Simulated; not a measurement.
# ZnGeP2 (I-42d): a band-gap study from PBE to G0W0 at the band limit, part 3 of 3

Aim: a best estimate of the quasiparticle gap of ZnGeP2 (I-42d), with each correction and its cost laid out.

Density functionals, hybrids, G0W0, plane waves, PAW. Known limits of the many-body steps: not at the basis limit; no spin-orbit coupling.

So far. Step 11 (G0W0, 4×4×4 mesh, 443 empty bands, screening to 114 eV): Against the run with 4×4×4 mesh, 156 empty bands, screening to 57 eV, the gap moves by +0.11 eV.

The database entry behind the starting cell differs from later determinations by our own check (c about 0.5 % long), so it need not match the best structure at ambient conditions.

In doubt: masses and optical values from hybrid runs of this build are listed as unsure (steps 13, 16), which bears on the screening that GW takes from such a start.

## (12) G0W0, 4×4×4 mesh, 953 empty bands, screening to 190 eV

Level of this step: G0W0 on PBE, plane waves, PAW.

input.yaml reads:

```yaml
crystal:
  lattice:
    - [-2.73, 2.73, 5.38]
    - [2.73, -2.73, 5.38]
    - [2.73, 2.73, -5.38]
  atoms:
    - { symbol: Zn, position: [0.0, 0.0, 0.0] }
    - { symbol: Zn, position: [0.75, 0.25, 0.5] }
    - { symbol: Ge, position: [0.5, 0.5, 0.0] }
    - { symbol: Ge, position: [0.25, 0.75, 0.5] }
    - { symbol: P, position: [0.375, 0.3778799897, 0.5028799897] }
    - { symbol: P, position: [0.6221200103, 0.125, 0.9971200103] }
    - { symbol: P, position: [0.875, 0.8721200103, 0.4971200103] }
    - { symbol: P, position: [0.1278799897, 0.625, 0.0028799897] }
kpoints:
  mp_grid: { grid: [4, 4, 4] }
hamiltonian:
  xc: pbe
scf:
  occupations: { method: fixed }
gw:
  n_empty_bands: 953
  ecut_chi: 190.0
  qp_bands: [v2, c2]
  qp_kpoints: band_edges
  screening: { model: contour_deformation }
```

The run is started by

```bash
dft run input.yaml --threads 3 --pin off --max-ram 92160MiB --backend cuda --events-out ev --progress --plain --runs-dir out --devices 1 --max-vram 13GiB
```

Numbers of over 12 decimals in the logs are rounded to 6 here.

What it wrote:

```text
GPUs: using 1 of 1 available (devices: 1).
[...]
GPU FFT provider: cuFFT
GPU libraries: cuBLAS 13.8.2, cuFFT 12.4.0, cuSOLVER 12.3.4
Crystal: 8 atoms, lattice volume = 160.386 Å³
Basis set: ecut = 420 eV, 3081 PW (Γ)
Bands: 44, of which v1, the nominal top of the filled ones, is band 36 counted from 1 (35 counted from 0)
Symmetry: 8 space group operations
[...]
k-points: 13 of 64 (time reversal used)
[...]
GPU buffer pool allocated for 91125 grid points (all kernels)
[...]
SCF iter   1: F=—  HF=-18252.569175 eV  |F-HF|=—  |Δ(HF+E_count)|=         —  Δρ=6.40e-4  dr2=3.59e-4  ethr=1.77e-3  ⟨swp⟩=5.1  Hψ=2194  notcnv=0  defer=61
[...]
SCF iter   7: F=-18252.565913 eV  HF=-18252.565913 eV  |F-HF|=7.27e-9  |Δ(HF+E_count)|=   2.08e-7  Δρ=1.75e-6  dr2=5.48e-9  ethr=1.39e-10  ⟨swp⟩=12.1  Hψ=2479  notcnv=0
SCF 1 converged in 7 iterations: F = -18252.565913 eV  dr2 = 5.48e-9
[...]
G₀W₀ screening: q 1/13
[... further progress lines ...]
[...]
SCF converged after 7 iterations
Free energy (F): -18252.565913 eV
[...]
Internal energy: -18252.565913 eV  (E = F + TS)
E sigma→0 (E₀):  -18252.565913 eV
Fermi energy:    7.334774 eV
[...]
--- Band table (eV; the first three rows and the last of 13) ---
  k-point 0: bands = [... 32 lower, 4.7614, 7.2530, 7.2530, 7.3348, 8.6624, 8.7349, 8.9515, 10.4792, ... 4 higher]
  k-point 1: bands = [... 32 lower, 5.2171, 5.5731, 6.0652, 7.0140, 9.1708, 9.4132, 10.2980, 11.0496, ... 4 higher]
  k-point 2: bands = [... 32 lower, 6.1341, 6.1341, 6.5867, 6.5867, 8.5310, 8.5310, 10.3444, 10.3444, ... 4 higher]
  k-point 12: bands = [... 32 lower, 5.4135, 5.4135, 5.9800, 5.9800, 8.5756, 8.5756, 8.8211, 8.8211, ... 4 higher]
[...]
0    35      7.2530   -18.1191     1.2003   -16.2974  0.7570     6.6258     6.6316  root
     0    36      7.3348   -18.1300     1.2151   -16.2933  0.7565     6.7073     6.7132  root
     0    37      8.6624   -11.2074    -4.1522   -15.4946  0.7670     8.7977     8.7975  root
     0    38      8.7349    -7.7564    -3.7251   -11.3545  0.7834     8.6081     8.6078  root
     1    35      6.0652   -17.2019     1.7376   -14.8005  0.7453     5.3916     5.4014  root
     1    36      7.0140   -17.9259     1.3335   -15.9538  0.7550     6.3689     6.3756  root
     1    37      9.1708    -8.7259    -3.9393   -12.6425  0.7731     9.1482     9.1482  root
     1    38      9.4132   -10.5959    -4.1256   -14.8232  0.7574     9.5151     9.5149  root
     2    35      6.5867   -17.8092     1.6559   -15.4782  0.7500     5.9030     5.9116  root
     2    36      6.5867   -17.8092     1.6559   -15.4782  0.7500     5.9030     5.9116  root
     2    37      8.5310   -10.2345    -3.8646   -14.1503  0.7708     8.5822     8.5822  root
     2    38      8.5310   -10.2345    -3.8646   -14.1503  0.7708     8.5822     8.5822  root
     3    35      6.4448   -17.0823     1.3853   -15.0637  0.7526     5.8041     5.8114  root
     3    36      6.9418   -17.7229     1.3118   -15.7816  0.7547     6.3059     6.3124  root
     3    37      9.4172   -10.3201    -4.0057   -14.3862  0.7608     9.4776     9.4775  root
     3    38      9.6791    -9.6503    -4.2178   -13.9348  0.7594     9.7458     9.7457  root
     6    35      6.6633   -17.7698     1.4940   -15.6209  0.7524     6.0008     6.0085  root
     6    36      6.6982   -17.6503     1.4592   -15.5427  0.7526     6.0424     6.0498  root
     6    37      8.8212   -10.0020    -3.9402   -14.0022  0.7684     8.8813     8.8812  root
     6    38      9.1411    -9.2146    -3.9385   -13.1534  0.7694     9.1413     9.1414  root
     8    35      6.5847   -17.2655     1.3614   -15.2688  0.7537     5.9424     5.9495  root
     8    36      6.5847   -17.2655     1.3614   -15.2688  0.7537     5.9424     5.9495  root
     8    37      8.7358    -8.3444    -3.7962   -12.0896  0.7778     8.6849     8.6848  root
     8    38      9.2371   -10.2164    -3.9290   -14.1953  0.7610     9.2870     9.2869  root
[...]
10    35      6.1065   -17.6514     1.6920   -15.2877  0.7478     5.4257     5.4349  root
    10    36      6.4878   -17.5199     1.6936   -15.1502  0.7485     5.8028     5.8119  root
    10    37      8.9647    -9.0072    -3.8932   -12.9120  0.7710     8.9764     8.9764  root
    10    38      9.8824    -9.2277    -4.4250   -13.7609  0.7582     9.9907     9.9905  root
    12    35      5.9800   -17.1986     1.8940   -14.6125  0.7435     5.2772     5.2880  root
    12    36      5.9800   -17.1986     1.8940   -14.6125  0.7435     5.2772     5.2880  root
    12    37      8.5756    -9.3569    -3.7327   -13.0725  0.7724     8.5585     8.5585  root
    12    38      8.5756    -9.3569    -3.7327   -13.0725  0.7724     8.5585     8.5585  root
```

The job ended after 1.7 min (1 × NVIDIA H100 80GB HBM3 (shared by 6 runs) with 3 threads of AMD EPYC 7R13 (Zen 3), shared host; peak memory 3.6 GiB).

Numbers from this step:

* bands summed: 989
* RPA ε∞ on this mesh (eigenvalues): 12.73, 12.73, 13.18
* plane waves in the screening matrix: 977
* q-points in the mesh: 64
* G0W0 gap on the mesh: 1.845 eV
* k of the valence top: 0, 0, 0
* k of the conduction bottom: -0.5, -0.5, -0.5
* starting gap on the mesh: 1.196 eV
* Z at the valence top: 0.7565
* Z at the conduction bottom: 0.7724
* least direct G0W0 gap on the computed points: 1.895 eV

Against the run with 4×4×4 mesh, 443 empty bands, screening to 114 eV, the gap moves by +0.03 eV.

Limits: finite bands, cutoff and mesh; no spin-orbit coupling. v1 is the top filled band, c1 the lowest empty one. Levels before and after the correction, in eV, zero at the valence-band top of each column:

```tsv
	conduction bottom	valence top
Kohn-Sham	1.20	0.00
G0W0	1.85	0.00
```

```tsv
	level	occupation	energy (eV)
Kohn-Sham	Γ v2	2	-0.082
Kohn-Sham	Γ v1	2	0.000
Kohn-Sham	Γ c1	0	1.328
Kohn-Sham	Γ c2	0	1.400
Kohn-Sham	(-0.5 -0.5 -0.5) v2-v1	2	-1.355
Kohn-Sham	(-0.5 -0.5 -0.5) c1-c2	0	1.241
G0W0	Γ v2	2	-0.082
G0W0	Γ v1	2	0.000
G0W0	Γ c1	0	2.084
G0W0	Γ c2	0	1.895
G0W0	(-0.5 -0.5 -0.5) v2-v1	2	-1.425
G0W0	(-0.5 -0.5 -0.5) c1-c2	0	1.845
```

How the two edges are built up, in eV (the quasiparticle level is the starting level plus Σx plus Σc less Vxc):

```tsv
run	edge	start	Σx	Σc	Vxc	Z	QP
192 bands	valence top	7.33	-18.13	1.66	-16.29	0.76	7.16
192 bands	conduction bottom	8.73	-7.76	-3.46	-11.35	0.78	8.87
479 bands	valence top	7.33	-18.13	1.36	-16.29	0.76	6.86
479 bands	conduction bottom	8.58	-9.36	-3.62	-13.07	0.77	8.68
989 bands	valence top	7.33	-18.13	1.22	-16.29	0.76	6.71
989 bands	conduction bottom	8.58	-9.36	-3.73	-13.07	0.77	8.56
```

 Where G0W0 reorders the edges (192 bands, 479 bands and 989 bands), the two states listed lie further apart at the start than the starting gap.

## (13) G0W0@HSE06, 4×4×4 mesh, 443 empty bands, screening to 114 eV

The same correction from a different start measures what one shot leaves open. Bands and cutoff differ from the step before, so it is read against an earlier run that matches them.

This step: G0W0 on HSE06, plane waves, PAW.

input.yaml, as its differences from that of step 12:

```diff
@@ -17,3 +17,3 @@
 hamiltonian:
-  xc: pbe
+  xc: hse06
 scf:
@@ -21,4 +21,4 @@
 gw:
-  n_empty_bands: 953
-  ecut_chi: 190.0
+  n_empty_bands: 443
+  ecut_chi: 114
   qp_bands: [v2, c2]
```

What it wrote:

```text
GPUs: using 1 of 1 available (devices: 1).
[...]
GPU FFT provider: cuFFT
GPU libraries: cuBLAS 13.8.2, cuFFT 12.4.0, cuSOLVER 12.3.4
Crystal: 8 atoms, lattice volume = 160.386 Å³
Basis set: ecut = 420 eV, 3081 PW (Γ)
Bands: 44, of which v1, the nominal top of the filled ones, is band 36 counted from 1 (35 counted from 0)
Symmetry: 8 space group operations
[...]
k-points: 13 of 64 (time reversal used)
[...]
1    37      9.4604    -8.1271    -3.7347   -11.8384  0.8011     9.4371     9.4371  root
     1    38      9.8262   -10.1518    -3.8965   -14.1404  0.7868     9.9183     9.9182  root
[...]
12    35      5.3920   -16.8347     1.8100   -14.8499  0.7742     5.2168     5.2172  root
    12    36      5.3920   -16.8347     1.8100   -14.8499  0.7742     5.2168     5.2172  root
    12    37      8.8306    -8.6814    -3.5779   -12.2766  0.8006     8.8479     8.8479  root
    12    38      8.8306    -8.6814    -3.5779   -12.2766  0.8006     8.8479     8.8479  root
[key lines of the parts left out:]
Free energy (F): -18256.316512 eV
Fermi energy:    6.880907 eV
```

It took 92 s on 1 × NVIDIA H100 80GB HBM3 (shared by 6 runs) with 3 threads; peak memory 2.3 GiB.

This step gave:

```
bands summed                                 : 479
RPA ε∞ on this mesh (eigenvalues)            : 8.544, 8.544, 8.695
plane waves in the screening matrix          : 445
G0W0 gap on the mesh                         : 2.132 eV
k of the valence top                         : 0, 0, 0
k of the conduction bottom                   : 0, 0, 0
starting gap on the mesh                     : 1.950 eV
least direct G0W0 gap on the computed points : 2.132 eV
```

Against the run with 4×4×4 mesh, 443 empty bands, screening to 114 eV on PBE, the gap moves by +0.31 eV, while the start moved by +0.75 eV.

## (14) G0W0@PBE, 4×4×4 mesh, 443 empty bands, screening to 114 eV, plasmon pole

A plasmon pole stands in for the full frequency dependence of the screening; this run shows what that costs in accuracy.

This step: G0W0 on PBE, plane waves, PAW.

input.yaml, as its differences from that of step 13:

```diff
@@ -17,3 +17,3 @@
 hamiltonian:
-  xc: hse06
+  xc: pbe
 scf:
@@ -25,2 +25,2 @@
   qp_kpoints: band_edges
-  screening: { model: contour_deformation }
+  screening: { model: godby_needs }
```

What it wrote:

```text
GPUs: using 1 of 1 available (devices: 1).
[...]
GPU FFT provider: cuFFT
GPU libraries: cuBLAS 13.8.2, cuFFT 12.4.0, cuSOLVER 12.3.4
Crystal: 8 atoms, lattice volume = 160.386 Å³
Basis set: ecut = 420 eV, 3081 PW (Γ)
Bands: 44, of which v1, the nominal top of the filled ones, is band 36 counted from 1 (35 counted from 0)
Symmetry: 8 space group operations
[...]
k-points: 13 of 64 (time reversal used)
[...]
1    38      9.4132   -10.5959    -3.9292   -14.8232  0.7789     9.7119     9.7113  root
[...]
12    35      5.9800   -17.1986     1.9947   -14.6125  0.7704     5.3862     5.3886  root
    12    36      5.9800   -17.1986     1.9947   -14.6125  0.7704     5.3862     5.3886  root
    12    37      8.5756    -9.3569    -3.6098   -13.0725  0.7897     8.6815     8.6814  root
    12    38      8.5756    -9.3569    -3.6098   -13.0725  0.7897     8.6815     8.6814  root
[key lines of the parts left out:]
SCF converged after 7 iterations
Free energy (F): -18252.565913 eV
Fermi energy:    7.334774 eV
```

The job ended after 40 s (1 × NVIDIA H100 80GB HBM3 (shared by 6 runs) with 3 threads; peak memory 2.8 GiB).

Numbers from this step:

* bands summed: 479
* plasmon-pole fit frequency: 24.88 eV
* RPA ε∞ on this mesh (eigenvalues): 12.72, 12.72, 13.18
* plane waves in the screening matrix: 445
* G0W0 gap on the mesh: 1.797 eV
* k of the valence top: 0, 0, 0
* k of the conduction bottom: 0, 0, 0
* starting gap on the mesh: 1.196 eV
* least direct G0W0 gap on the computed points: 1.797 eV

Against the run with 4×4×4 mesh, 443 empty bands, screening to 114 eV, the gap moves by −0.02 eV.

## (15) G0W0@PBE, 4×4×4 mesh, 443 empty bands, screening to 114 eV, hard PAW files

Other atomic data (hard PAW) test the pseudisation: the cutoff goes from 420 to 820 eV and the valence electrons from 72 to 88, which opens shells that were frozen.

input.yaml, as its differences from that of step 14:

```diff
@@ -18,2 +18,3 @@
   xc: pbe
+  pseudopotentials: { kind: paw, source: dft }
 scf:
@@ -25,2 +26,2 @@
   qp_kpoints: band_edges
-  screening: { model: godby_needs }
+  screening: { model: contour_deformation }
```

What it wrote:

```text
GPUs: using 1 of 1 available (devices: 1).
[...]
GPU FFT provider: cuFFT
GPU libraries: cuBLAS 13.8.2, cuFFT 12.4.0, cuSOLVER 12.3.4
Crystal: 8 atoms, lattice volume = 160.386 Å³
Basis set: ecut = 820 eV, 8557 PW (Γ)
Bands: 53, of which v1, the nominal top of the filled ones, is band 44 counted from 1 (43 counted from 0)
Symmetry: 8 space group operations
[...]
k-points: 13 of 64 (time reversal used)
[...]
1    46     10.3293   -10.6106    -3.9503   -14.8335  0.7580    10.6032    10.6020  root
[...]
12    43      6.8944   -17.2050     2.0362   -14.6203  0.7442     6.3395     6.3459  root
    12    44      6.8944   -17.2050     2.0362   -14.6203  0.7442     6.3395     6.3459  root
    12    45      9.4901    -9.3612    -3.6065   -13.0796  0.7729     9.6022     9.6020  root
    12    46      9.4901    -9.3612    -3.6065   -13.0796  0.7729     9.6022     9.6020  root
[key lines of the parts left out:]
SCF converged after 9 iterations
Free energy (F): -26589.234514 eV
Fermi energy:    8.247547 eV
```

Elapsed: 84 s, on 1 × NVIDIA H100 80GB HBM3 (shared by 6 runs) with 3 threads; peak memory 2.6 GiB.

This step gave:

```
bands summed                                 : 487
RPA ε∞ on this mesh (eigenvalues)            : 12.71, 12.71, 13.16
plane waves in the screening matrix          : 445
G0W0 gap on the mesh                         : 1.814 eV
k of the valence top                         : 0, 0, 0
k of the conduction bottom                   : -0.5, -0.5, -0.5
starting gap on the mesh                     : 1.199 eV
least direct G0W0 gap on the computed points : 1.821 eV
```

Against the run with 4×4×4 mesh, 443 empty bands, screening to 114 eV, the gap moves by −0.005 eV.

## (16) G0W0@PBE0, 4×4×4 mesh, 443 empty bands, screening to 114 eV

This step: G0W0 on PBE0, plane waves, PAW.

input.yaml, as its differences from that of step 15:

```diff
@@ -17,4 +17,3 @@
 hamiltonian:
-  xc: pbe
-  pseudopotentials: { kind: paw, source: dft }
+  xc: pbe0
 scf:
```

What it wrote:

```text
GPUs: using 1 of 1 available (devices: 1).
[...]
GPU FFT provider: cuFFT
GPU libraries: cuBLAS 13.8.2, cuFFT 12.4.0, cuSOLVER 12.3.4
Crystal: 8 atoms, lattice volume = 160.386 Å³
Basis set: ecut = 420 eV, 3081 PW (Γ)
Bands: 44, of which v1, the nominal top of the filled ones, is band 36 counted from 1 (35 counted from 0)
Symmetry: 8 space group operations
[...]
k-points: 13 of 64 (time reversal used)
[...]
1    37      9.7936    -8.1024    -3.6488   -11.4873  0.8139     9.5302     9.5297  root
     1    38     10.1573   -10.1284    -3.8180   -13.8078  0.8008    10.0188    10.0186  root
[...]
12    35      5.0242   -16.8545     1.7210   -15.2245  0.7895     5.1151     5.1152  root
    12    36      5.0242   -16.8545     1.7210   -15.2245  0.7895     5.1151     5.1152  root
    12    37      9.1578    -8.6505    -3.5008   -11.9286  0.8135     8.9354     8.9350  root
    12    38      9.1578    -8.6505    -3.5008   -11.9286  0.8135     8.9354     8.9350  root
[key lines of the parts left out:]
Free energy (F): -18257.177150 eV
Fermi energy:    6.551165 eV
```

Run time: 83 s. Hardware: 1 × NVIDIA H100 80GB HBM3 (shared by 6 runs) with 3 threads; peak memory 2.3 GiB.

Numbers from this step:

* bands summed: 479
* RPA ε∞ on this mesh (eigenvalues): 7.426, 7.426, 7.525
* plane waves in the screening matrix: 445
* G0W0 gap on the mesh: 2.294 eV
* k of the valence top: 0, 0, 0
* k of the conduction bottom: 0, 0, 0
* starting gap on the mesh: 2.607 eV
* least direct G0W0 gap on the computed points: 2.294 eV

Against the run with 4×4×4 mesh, 443 empty bands, screening to 114 eV on HSE06, the gap moves by +0.16 eV, while the start moved by +0.66 eV.

## (17) The ladder

Times are wall times on 1 × NVIDIA H100 80GB HBM3 (shared by 6 runs) with 3 threads of AMD EPYC 7R13 (Zen 3), shared host, good to a factor of about two. G0W0 rows are gaps on the mesh, lowered by the amount that the mesh misses the start's edges, a rough step that assumes the same correction there.

```tsv
level	gap (eV)	least direct gap (eV)	time
PBE	1.20	1.33	7.8 s
LDA	1.06	1.15	7.2 s
PBE+SOC	1.19	1.32	9.8 s
HSE06	1.95	2.04	36 s
PBE0	2.61	2.70	33 s
DDH-PBE0	1.66	1.82	1.8 min
G0W0@PBE (156 empty bands)	1.71	-	20 s
G0W0@PBE (443 empty bands)	1.82	-	39 s
G0W0@PBE (953 empty bands)	1.85	-	1.7 min
G0W0@HSE06 (443 empty bands)	2.13	-	92 s
G0W0@PBE (443 empty bands, plasmon pole)	1.80	-	40 s
G0W0@PBE (443 empty bands, hard PAW)	1.81	-	84 s
G0W0@PBE0 (443 empty bands)	2.29	-	83 s
```

## (18) Adding up the best estimate

```tsv
term	eV	running total (eV)
G0W0 on the mesh, top rung	1.845	1.845
to the limit, by a line in one over the bands through the two top rungs	+0.024	1.870
spin-orbit change, from PBE	−0.012	1.858
```

Changes that are not added in, each against a run with equal bands and cutoff:

```tsv
change	eV
start HSE06	+0.31
plasmon pole in place of full frequency	−0.02
hard PAW files	−0.01
start PBE0	+0.47
```

## (19) Results

- PBE gap: 1.20 eV, indirect
- HSE06: 1.95 eV
- PBE0: 2.61 eV
- DDH-PBE0: 1.66 eV
- G0W0, top rung on the mesh: 1.85 eV
- best estimate, G0W0@PBE with spin-orbit change: 1.86 eV
- GW settings of the top rung: 4×4×4 mesh, 953 empty bands, screening to 190 eV
- known limits: one-shot GW, static lattice; one k mesh, untested

The best estimate for G0W0@PBE is 1.86 eV, indirect by PBE+SOC, against 1.19 eV at the start (both with spin-orbit coupling). The limit rests on the two highest rungs; the steps between rungs are +0.108 and +0.026 eV, and the pair below can't check it. Of the changes left open the largest, +0.47 eV, comes from starting at PBE0. Among the functionals HSE06 comes nearest: +0.08 eV from the estimate without its spin-orbit term (1.87 eV). That ranking leans on the start chosen for G0W0. The RPA ε∞ on the GW mesh averages 12.9 against 12.0 from perturbation theory, which takes a denser mesh of its own and holds the xc response as well. G0W0 reorders the edges: the states that bound its gap lie 1.24 eV apart at the start, not 1.20 eV. All runs took 13 min, 58 % of it in G0W0.

[Paths, hosts, dates, memory and timing lines, banners, echoed tables and standing remarks are left out of the program output.]

[Logs are printed without paths, hosts, clocks, repeated set-up lines and the standing remarks that a program may print on its own settings, such as how far it seeks lower states.]

[Runs of the session that timed out or met a known fault of the program may be left out.]

[Cells called generated may have been cut or substituted from an entry of the Crystallography Open Database or the Materials Project.]

[Hosts, paths, dates, database ids (printed as entryN), source tags and the programs' standing remarks are cut or masked in the printed files.]
